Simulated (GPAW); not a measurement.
```
! title: A GW chain in GPAW: YN (P6_3/mmc)
! method: DFT, LDA, plane waves, PAW (and 1 further level or step)
! program: GPAW 26.7.0
! settings of one run: cutoff 600 eV, GPAW PAW setups 1.2.1 data release, 3×3×4 k-mesh, nbands 244
! cost: 3 runs, 75 s in all on 4 MPI ranks of Arm Neoverse V2, shared host (the runs of this entry)
! notes: The cell and positions are those that the Materials Project relaxed with its own functionals (PBE, PBE+U or r2SCAN), kept fixed. This is not the form that YN usually takes at ambient conditions. Limits: no spin-orbit coupling. Bands and cutoff are finite, so the gap is not at the basis limit. The miss can reach some tenths of an eV and take either sign; the mesh is an error of its own. The 3×3×4 mesh is coarse for this cell, which bears on the long-range parts of exchange and screening.
! LDA gap: 0.65 eV, indirect
! G0W0 gap on the mesh: 1.34 eV
! GW settings: 3×3×4 mesh, 108 bands, screening to 78 eV, Godby-Needs plasmon pole
! known limits: not at the basis limit; no spin-orbit coupling; coarse k mesh
CELL_PARAMETERS angstrom
4.03987 0.00000 0.00000
-2.01994 3.49863 0.00000
0.00000 0.00000 4.92983
ATOMIC_POSITIONS crystal
Y 0.33333 0.66667 0.75000
Y 0.66667 0.33333 0.25000
N 0.33333 0.66667 0.25000
N 0.66667 0.33333 0.75000
```

[Paths, hosts, dates, memory and timing lines, banners, echoed tables and standing remarks are left out of the program output.]

[Logs are printed without paths, hosts, clocks, repeated set-up lines and the standing remarks that a program may print on its own settings, such as how far it seeks lower states.]

[Runs of the session that timed out or met a known fault of the program may be left out.]

[Hosts, paths, dates, database ids (printed as entryN), source tags and the programs' standing remarks are cut or masked in the printed files.]
